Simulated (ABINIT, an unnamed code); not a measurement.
# Quasiparticle gap of KCl (Pm-3m) in ABINIT, part 2 of 3

Aim: the G0W0 gap of KCl (Pm-3m) on LDA, step by step.

ABINIT 10.8.3; LDA and many-body steps on it, plane waves. Known limits of the many-body steps: not at the basis limit; coarse k mesh.

So far. Step 2 (Ground state): The gap is indirect, with the least direct gap 0.21 eV higher.

## Step 3: Bands along the symmetry lines

Level of this step: DFT, LDA, plane waves, norm-conserving pseudopotentials (ABINIT).

Levels along a band path, at the cheap level, show where the edges lie and whether the meshes to come will hold them.

The input, run.abi:

```
acell 3*1.0 Angstrom
rprim 
  3.839196000000 0.000000000000 0.000000000000
  0.000000000000 3.839196000000 0.000000000000
  0.000000000000 0.000000000000 3.839196000000
ntypat 2
znucl 19 17
natom 2
typat 1 2
xred 
  0.000000000000 0.000000000000 0.000000000000
  0.500000000000 0.500000000000 0.500000000000
pp_dirpath "pseudos"
pseudos "K.upf, Cl.upf"
ecut 32
iscf -2
irdden 1
kptopt 0
nkpt 50
kpt 
  0.00000000 0.00000000 0.00000000
  0.00000000 0.06250000 0.00000000
  0.00000000 0.12500000 0.00000000
  0.00000000 0.18750000 0.00000000
  0.00000000 0.25000000 0.00000000
  0.00000000 0.31250000 0.00000000
  0.00000000 0.37500000 0.00000000
  0.00000000 0.43750000 0.00000000
  0.00000000 0.50000000 0.00000000
  0.06250000 0.50000000 0.00000000
  0.12500000 0.50000000 0.00000000
  0.18750000 0.50000000 0.00000000
  0.25000000 0.50000000 0.00000000
  0.31250000 0.50000000 0.00000000
  0.37500000 0.50000000 0.00000000
  0.43750000 0.50000000 0.00000000
  0.50000000 0.50000000 0.00000000
  0.43750000 0.43750000 0.00000000
  0.37500000 0.37500000 0.00000000
  0.31250000 0.31250000 0.00000000
  0.25000000 0.25000000 0.00000000
  0.18750000 0.18750000 0.00000000
  0.12500000 0.12500000 0.00000000
  0.06250000 0.06250000 0.00000000
  0.00000000 0.00000000 0.00000000
  0.06250000 0.06250000 0.06250000
  0.12500000 0.12500000 0.12500000
  0.18750000 0.18750000 0.18750000
  0.25000000 0.25000000 0.25000000
  0.31250000 0.31250000 0.31250000
  0.37500000 0.37500000 0.37500000
  0.43750000 0.43750000 0.43750000
  0.50000000 0.50000000 0.50000000
  0.43750000 0.50000000 0.43750000
  0.37500000 0.50000000 0.37500000
  0.31250000 0.50000000 0.31250000
  0.25000000 0.50000000 0.25000000
  0.18750000 0.50000000 0.18750000
  0.12500000 0.50000000 0.12500000
  0.06250000 0.50000000 0.06250000
  0.00000000 0.50000000 0.00000000
  0.50000000 0.50000000 0.50000000
  0.50000000 0.50000000 0.43750000
  0.50000000 0.50000000 0.37500000
  0.50000000 0.50000000 0.31250000
  0.50000000 0.50000000 0.25000000
  0.50000000 0.50000000 0.18750000
  0.50000000 0.50000000 0.12500000
  0.50000000 0.50000000 0.06250000
  0.50000000 0.50000000 0.00000000
istwfk *1
nband 15
nbdbuf 2
tolwfr 1e-08
nstep 40
prtwf 0
prtvol 0
indata_prefix "in"
outdata_prefix "out"
tmpdata_prefix "tmp"
```

Run with:

```sh
OMP_NUM_THREADS=1 mpirun -n 4 abinit run.abi > log
```

Numbers of over 12 decimals in the logs are rounded to 6 here.

Output:

```text
.Version 10.8.3 of ABINIT. v10.8.2 released Aug 2026.

 Symmetries : space group Pm -3 m (#221); Bravais cP (primitive cubic)
[... echo of the input left out ...]
== DATASET  1 ==================================================================
-   mpi_nproc: 4, omp_nthreads: 1 (-1 if OMP is not activated)

--- !DatasetInfo
iteration_state: {dtset: 1, }
dimensions: {natom: 2, nkpt: 50, mband: 15, nsppol: 1, nspinor: 1, nspden: 1, mpw: 3362, }
cutoff_energies: {ecut:  32.0, pawecutdg:  -1.0, }
electrons: {nelect:   1.60000000E+01, charge:   0.00000000E+00, occopt:   1.00000000E+00, tsmear:   1.00000000E-02, }

 Real(R)+Recip(G) space primitive vectors, cartesian coordinates (Bohr,Bohr^-1):
 R(1)=  7.2550290  0.0000000  0.0000000  G(1)=  0.1378354  0.0000000  0.0000000
 R(2)=  0.0000000  7.2550290  0.0000000  G(2)=  0.0000000  0.1378354  0.0000000
 R(3)=  0.0000000  0.0000000  7.2550290  G(3)=  0.0000000  0.0000000  0.1378354
 Unit cell volume ucvol=  3.8187168E+02 bohr^3
 Angles (23,13,12)=  9.00000000E+01  9.00000000E+01  9.00000000E+01 degrees

 getcut: wavevector=  0.0000  0.0000  0.0000  ngfft=  40  40  40
         ecut(hartree)=     32.000   => boxcut(ratio)=   2.16511

--- Pseudopotential description ------------------------------------------------
- K Generated using ONCVPSP code by D. R. Hamann
- 19.00000   9.00000  180309                  znucl, zion, pspdat
12 -1012 2 -1 2170                            pspcod,pspxc,lmax,lloc,mmax
     nproj     2     2     2
  pspatm : epsatm=    8.21740868
         --- l  ekb(1:nproj) -->
             0   10.940065    0.829722
             1    4.437415    0.568178
             2   -3.386874   -1.066382
 pspatm: atomic psp has been read  and splines computed

- Cl Generated using ONCVPSP code by D. R. Hamann
- 17.00000   7.00000  180309                  znucl, zion, pspdat
12 -1012 2 -1 1016                            pspcod,pspxc,lmax,lloc,mmax
     nproj     2     2     2
  pspatm : epsatm=    8.88507506
         --- l  ekb(1:nproj) -->
[...]
pspatm: atomic psp has been read  and splines computed

--------------------------------------------------------------------------------

================================================================================
 prteigrs : about to open file out_EIG
 Non-SCF case, kpt    1 (  0.00000  0.00000  0.00000), residuals and eigenvalues=
  4.85E-09  6.34E-09  4.28E-09  5.18E-09  6.34E-09  1.88E-09  4.35E-09  6.95E-09
  5.13E-09  3.24E-09  7.18E-09  5.37E-09  9.35E-09  1.16E-07  5.96E-08
 -9.9284E-01 -4.3363E-01 -3.8930E-01 -3.8930E-01 -3.8930E-01  1.8248E-02
  1.8248E-02  1.8248E-02  1.8639E-01  2.5542E-01  2.5542E-01  4.0877E-01
[...]
Non-SCF case, kpt    2 (  0.00000  0.06250  0.00000), residuals and eigenvalues=
  8.67E-09  8.73E-09  2.09E-09  9.53E-09  5.72E-09  9.88E-09  1.44E-09  4.10E-09
[...]
2.70E-09  1.66E-09  2.74E-09  4.09E-09  7.22E-09  7.75E-09  3.98E-09  6.90E-09
  6.52E-09  7.48E-09  8.41E-09  7.05E-10  2.71E-09  3.94E-09  2.61E-06
[...]
Non-SCF case, kpt   49 (  0.50000  0.50000  0.06250), residuals and eigenvalues=
[...]
Non-SCF case, kpt   50 (  0.50000  0.50000  0.00000), residuals and eigenvalues=
[...]
-9.9137E-01 -4.2364E-01 -3.9806E-01 -3.9806E-01 -3.8716E-01 -1.9373E-02
 -1.9373E-02  2.6013E-02  2.3942E-01  2.8218E-01  3.4513E-01  3.4513E-01
[...]
--- !ResultsGS
iteration_state: {dtset: 1, }
comment   : Summary of ground state results
lattice_vectors:
- [  7.2550290,   0.0000000,   0.0000000, ]
- [  0.0000000,   7.2550290,   0.0000000, ]
- [  0.0000000,   0.0000000,   7.2550290, ]
lattice_lengths: [   7.25503,    7.25503,    7.25503, ]
lattice_angles: [ 90.000,  90.000,  90.000, ] # degrees, (23, 13, 12)
lattice_volume:   3.8187168E+02
convergence: {deltae:  0.000E+00, res2:  0.000E+00, residm:  9.992E-09, diffor:  0.000E+00, }
etotal    :  -4.64606587E+01
entropy   :   0.00000000E+00
fermie    :   2.60130862E-02
cartesian_stress_tensor: null
pressure_GPa: null
xred      :
- [  0.0000E+00,   0.0000E+00,   0.0000E+00,  K]
- [  5.0000E-01,   5.0000E-01,   5.0000E-01, Cl]
cartesian_forces: null
force_length_stats: {min: null, max: null, mean: null, }

 Integrated electronic density in atomic spheres:
 ------------------------------------------------
 Atom  Sphere_radius  Integrated_density
[...]
================================================================================

 ----iterations are completed or convergence reached----

 Mean square residual over all n,k,spin=   57.762E-10; max=  99.924E-10
 reduced coordinates (array xred) for    2 atoms
       0.000000000000      0.000000000000      0.000000000000
       0.500000000000      0.500000000000      0.500000000000

 cartesian coordinates (angstrom) at end:
    1      0.000000     0.000000     0.000000
    2      1.919598     1.919598     1.919598
 length scales=  1.889726125908  1.889726125908  1.889726125908 bohr
              =  1.000000000000  1.000000000000  1.000000000000 angstroms
 prteigrs : about to open file out_EIG
 Eigenvalues (hartree) for nkpt=  50  k points:
 kpt#   1, nband= 15, wtk=  1.00000, kpt=  0.0000  0.0000  0.0000 (reduced coord)
[...]
kpt#   2, nband= 15, wtk=  1.00000, kpt=  0.0000  0.0625  0.0000 (reduced coord)
[...]
kpt#   3, nband= 15, wtk=  1.00000, kpt=  0.0000  0.1250  0.0000 (reduced coord)
[...]
kpt#  49, nband= 15, wtk=  1.00000, kpt=  0.5000  0.5000  0.0625 (reduced coord)
  -0.99135   -0.42345   -0.39798   -0.39798   -0.38751   -0.01955   -0.01955    0.02361
   0.24198    0.28624    0.34441    0.34441    0.42465    0.42465    0.46385
 kpt#  50, nband= 15, wtk=  1.00000, kpt=  0.5000  0.5000  0.0000 (reduced coord)
  -0.99137   -0.42364   -0.39806   -0.39806   -0.38716   -0.01937   -0.01937    0.02601
   0.23942    0.28218    0.34513    0.34513    0.42653    0.42654    0.46371

== END DATASET(S) ==============================================================
================================================================================

 -outvars: echo values of variables after computation  --------
            nband          15
             nkpt          50
          spgroup         221
 [... the other variables as echoed above ...]

 Calculation completed.
```

This step gave:

```
gap                        : 4.364 eV
k of the valence top       : 0.5, 0.5, 0
k of the conduction bottom : 0, 0, 0
least direct gap           : 4.575 eV
```

The gap is 4.364 eV, as in the run before at this level.

The electronic bands at the labelled points (eV, zero at the top of the highest filled band; v1 is the highest filled band, c1 the lowest empty one):

| point | v4 | v3 | v2 | v1 | c1 | c2 | c3 | c4 |
| --- | --- | --- | --- | --- | --- | --- | --- | --- |
| Γ | -11.30 | -0.21 | -0.21 | -0.21 | 4.36 | 6.24 | 6.24 | 10.42 |
| halfway | -11.24 | -1.15 | -0.22 | -0.22 | 5.61 | 6.74 | 7.31 | 10.24 |
| X | -11.16 | -1.85 | -0.22 | -0.22 | 7.30 | 7.61 | 7.90 | 9.78 |
| halfway | -11.26 | -1.55 | -0.78 | -0.11 | 6.69 | 7.29 | 8.78 | 9.37 |
| M | -11.24 | -1.23 | -1.23 | 0.00 | 5.81 | 6.97 | 8.68 | 8.68 |
| halfway | -11.21 | -1.11 | -0.80 | -0.17 | 6.29 | 7.07 | 8.09 | 9.43 |
| Γ | -11.30 | -0.21 | -0.21 | -0.21 | 4.36 | 6.24 | 6.24 | 10.42 |
| halfway | -11.24 | -0.94 | -0.82 | -0.82 | 7.17 | 7.99 | 7.99 | 8.72 |
| R | -11.48 | -1.37 | -1.37 | -1.37 | 8.41 | 8.41 | 8.41 | 9.64 |
| halfway | -11.38 | -1.42 | -0.84 | -0.69 | 7.28 | 7.84 | 8.08 | 9.31 |
| X | -11.16 | -1.85 | -0.22 | -0.22 | 7.30 | 7.61 | 7.90 | 9.78 |
| jump to R | -11.48 | -1.37 | -1.37 | -1.37 | 8.41 | 8.41 | 8.41 | 9.64 |
| halfway | -11.36 | -1.30 | -1.30 | -0.76 | 6.84 | 8.35 | 8.48 | 8.48 |
| M | -11.24 | -1.23 | -1.23 | 0.00 | 5.81 | 6.97 | 8.68 | 8.68 |

The electronic bands as a text plot (rows in eV, shown from -8.0 to 9.3 only):

```
    9.0 |           ++++++++            ++ ++     +++      ++  ++
    8.2 |     ++++++        ++          +++++++++++++    ++++++
    7.5 |   +++++++++         +       +++++++    +++++++++ ++ ++
    6.8 | ++++++   +++++++++++++     +                       +  +
    6.1 |++  +       ++++++ ++  +++++ ++                      +++
    5.4 |  ++                 ++     +
    4.6 |++                     +++++
    3.9 |
    3.2 |
    2.5 |
    1.7 |
    1.0 |
    0.3 |            *****
   -0.4 |************     **************            ******   ****
   -1.1 |  ***       **********       ***************     *******
   -1.9 |     *******                                *****
   -2.6 |
   -3.3 |
   -4.0 |
   -4.8 |
   -5.5 |
   -6.2 |
   -6.9 |
   -7.6 |
         Γ      X      M          Γ            R        X|R     M
```

## Step 4: Empty states on the mesh, 4×4×4 mesh, 184 bands

The sums over transitions need many empty states on a uniform mesh; this step solves for them.

The input, run.abi:

```
acell 3*1.0 Angstrom
rprim 
  3.839196000000 0.000000000000 0.000000000000
  0.000000000000 3.839196000000 0.000000000000
  0.000000000000 0.000000000000 3.839196000000
ntypat 2
znucl 19 17
natom 2
typat 1 2
xred 
  0.000000000000 0.000000000000 0.000000000000
  0.500000000000 0.500000000000 0.500000000000
pp_dirpath "pseudos"
pseudos "K.upf, Cl.upf"
ecut 32
ngkpt 4 4 4
nshiftk 1
shiftk 0 0 0
kptopt 1
chksymbreak 0
irdden 1
istwfk *1
nband 184
prtvol 0
optdriver 6
gwr_task "HDIAGO"
paral_kgb 0
occopt 1
indata_prefix "in"
outdata_prefix "out"
tmpdata_prefix "tmp"
```

Output:

```text
[banner, memory and clock lines left out]
.Version 10.8.3 of ABINIT. v10.8.2 released Aug 2026.

 Symmetries : space group Pm -3 m (#221); Bravais cP (primitive cubic)
[... echo of the input left out ...]
== DATASET  1 ==================================================================
-   mpi_nproc: 4, omp_nthreads: 1 (-1 if OMP is not activated)

--- !DatasetInfo
iteration_state: {dtset: 1, }
dimensions: {natom: 2, nkpt: 10, mband: 184, nsppol: 1, nspinor: 1, nspden: 1, mpw: 3362, }
cutoff_energies: {ecut:  32.0, pawecutdg:  -1.0, }
electrons: {nelect:   1.60000000E+01, charge:   0.00000000E+00, occopt:   1.00000000E+00, tsmear:   1.00000000E-02, }

.Using double precision arithmetic; gwpc =  8

- Reading GS density from: in_DEN

--- Pseudopotential description ------------------------------------------------
- K Generated using ONCVPSP code by D. R. Hamann
- 19.00000   9.00000  180309                  znucl, zion, pspdat
12 -1012 2 -1 2170                            pspcod,pspxc,lmax,lloc,mmax
     nproj     2     2     2
  pspatm : epsatm=    8.21740868
         --- l  ekb(1:nproj) -->
             0   10.940065    0.829722
             1    4.437415    0.568178
             2   -3.386874   -1.066382
 pspatm: atomic psp has been read  and splines computed

- Cl Generated using ONCVPSP code by D. R. Hamann
- 17.00000   7.00000  180309                  znucl, zion, pspdat
12 -1012 2 -1 1016                            pspcod,pspxc,lmax,lloc,mmax
     nproj     2     2     2
  pspatm : epsatm=    8.88507506
         --- l  ekb(1:nproj) -->
             0    8.195043    0.715728
             1    3.854313    1.104197
             2   -2.920207   -0.831515
 pspatm: atomic psp has been read  and splines computed

   2.73639740E+02                                ecore*ucvol(ha*bohr**3)

 Total charge density [el/Bohr^3]
)     Maximum=    5.5692E-01  at reduced coord.    0.0000    0.9000    0.9500
)     Minimum=    1.9732E-03  at reduced coord.    0.5000    0.0000    0.0000
   Integrated=    1.6000E+01

 === KS gaps after direct diagonalization ===
 Indirect band gap semiconductor
 Fundamental gap:     4.364 (eV)
   VBM:     0.708 (eV) at k: [ 5.0000E-01,  5.0000E-01,  0.0000E+00]
   CBM:     5.072 (eV) at k: [ 0.0000E+00,  0.0000E+00,  0.0000E+00]
 Direct gap:         4.575 (eV) at k: [ 0.0000E+00,  0.0000E+00,  0.0000E+00]

== END DATASET(S) ==============================================================

 -outvars: echo values of variables after computation  --------
           etotal      0.0000000000E+00
            nband         184
             nkpt          10
          spgroup         221
 [... the other variables as echoed above ...]

 Calculation completed.
```

Numbers from this step:

* gap: 4.364 eV
* k of the valence top: 0.5, 0.5, 0
* k of the conduction bottom: 0, 0, 0
* least direct gap: 4.575 eV
* k points computed: 10
* lowest point of the top converged band, above the valence top: 109.9681 eV

On this mesh the gap is 4.364 eV.

## Step 5: Screening, 4×4×4 mesh, 176 bands, screening to 217.7 eV

The RPA dielectric matrix is built and inverted for each q.

This step: RPA screening on LDA, plane waves, norm-conserving pseudopotentials.

Changes to run.abi since step 4:

```diff
@@ -20,10 +20,11 @@
 chksymbreak 0
-irdden 1
 istwfk *1
-nband 184
-prtvol 0
-optdriver 6
-gwr_task "HDIAGO"
-paral_kgb 0
 occopt 1
+irdwfk 1
+optdriver 3
+nband 176
+ecuteps 8
+inclvkb 2
+awtr 1
+symchi 1
 indata_prefix "in"
```

Output:

```text
.Version 10.8.3 of ABINIT. v10.8.2 released Aug 2026.

 Symmetries : space group Pm -3 m (#221); Bravais cP (primitive cubic)
[... echo of the input left out ...]
== DATASET  1 ==================================================================
-   mpi_nproc: 4, omp_nthreads: 1 (-1 if OMP is not activated)

--- !DatasetInfo
iteration_state: {dtset: 1, }
dimensions: {natom: 2, nkpt: 10, mband: 176, nsppol: 1, nspinor: 1, nspden: 1, mpw: 3362, }
cutoff_energies: {ecut:  32.0, pawecutdg:  -1.0, }
electrons: {nelect:   1.60000000E+01, charge:   0.00000000E+00, occopt:   1.00000000E+00, tsmear:   1.00000000E-02, }

 SCREENING: Calculation of the susceptibility and dielectric matrices

 Based on a program developped by R.W. Godby, V. Olevano, G. Onida, and L. Reining.
 Incorporated in ABINIT by V. Olevano, G.-M. Rignanese, and M. Torrent.
.Using double precision arithmetic ; gwpc =  8

[... cell and pseudopotentials left out ...]
--------------------------------------------------------------------------------

 ==== K-mesh for the wavefunctions ====
 Number of points in the irreducible wedge :    10
[... list of points left out ...]
 Together with 48 symmetry operations and time-reversal symmetry
 yields    64 points in the full Brillouin Zone.

 ==== Q-mesh for the screening function ====
 Number of points in the irreducible wedge :    10
[... list of points left out ...]
 Together with 48 symmetry operations and time-reversal symmetry
 yields    64 points in the full Brillouin Zone.

 setmesh: FFT mesh size selected  =    27x   27x   27
          total number of points  =        19683

 vcoul_init : cutoff-mode = AUXILIARY_FUNCTION
 q-points for optical limit:   1
     1)      0.000010    0.000020    0.000030

- screening: taking advantage of time-reversal symmetry
- Maximum band index for partially occupied states nbvw = 8
- Remaining bands to be divided among processors   nbcw = 168
- Number of bands treated by each node ~42

 Number of electrons calculated from density =   16.0000; Expected =   16.0000
 average of density, n =  0.041899
 r_s =    1.7861
 omega_plasma =   19.7450 [eV]

 calculating chi0 at frequencies [eV] :
  1    0.000000E+00    0.000000E+00
  2    0.000000E+00    1.974499E+01

--------------------------------------------------------------------------------
  q-point number  1        q = ( 0.000000, 0.000000, 0.000000) [r.l.u.]
--------------------------------------------------------------------------------
[... chi0 elements left out ...]
 For q-point:  0.000010 0.000020 0.000030
  dielectric constant =   2.5338
  dielectric constant without local fields =   2.9857

  Average fulfillment of the sum rule on Im[epsilon] for q-point    1 :     79.08  [%]
[... wings left out ...]
  q-point number  2        q = ( 0.250000, 0.000000, 0.000000) [r.l.u.]
--------------------------------------------------------------------------------
[... chi0 elements left out ...]
  Average fulfillment of the sum rule on Im[epsilon] for q-point    2 :     83.24  [%]

 [... 8 further q-points ...]
```

This step gave:

| Quantity | Value |
| --- | --- |
| ε∞ with local fields, on this mesh, along the program's q direction | 2.534 |
| the same without local fields | 2.986 |
| plasma frequency | 19.75 eV |
| plane waves in the screening matrix | 437 |

Local fields lower ε∞ by 15 %. On a Γ-centred mesh this coarse the value itself is usually too large, while a short band sum pulls it down.

(Continued in part 3 of 3.)

[Paths, hosts, dates, memory and timing lines, banners, echoed tables and standing remarks are left out of the program output.]

[Logs are printed without paths, hosts, clocks, repeated set-up lines and the standing remarks that a program may print on its own settings, such as how far it seeks lower states.]

[Runs of the session that timed out or met a known fault of the program may be left out.]

[Hosts, paths, dates, database ids (printed as entryN), source tags and the programs' standing remarks are cut or masked in the printed files.]

[G0W0 gaps are taken among the corrected bands and points alone; a level outside them can change the order at an edge.]

[Where the unnamed code stands beside ABINIT at settings called matched, ABINIT's density can come from a denser mesh and the files from another edition; pairs whose starting gaps differed by over 0.03 eV were left out, so agreement reads better than it is.]
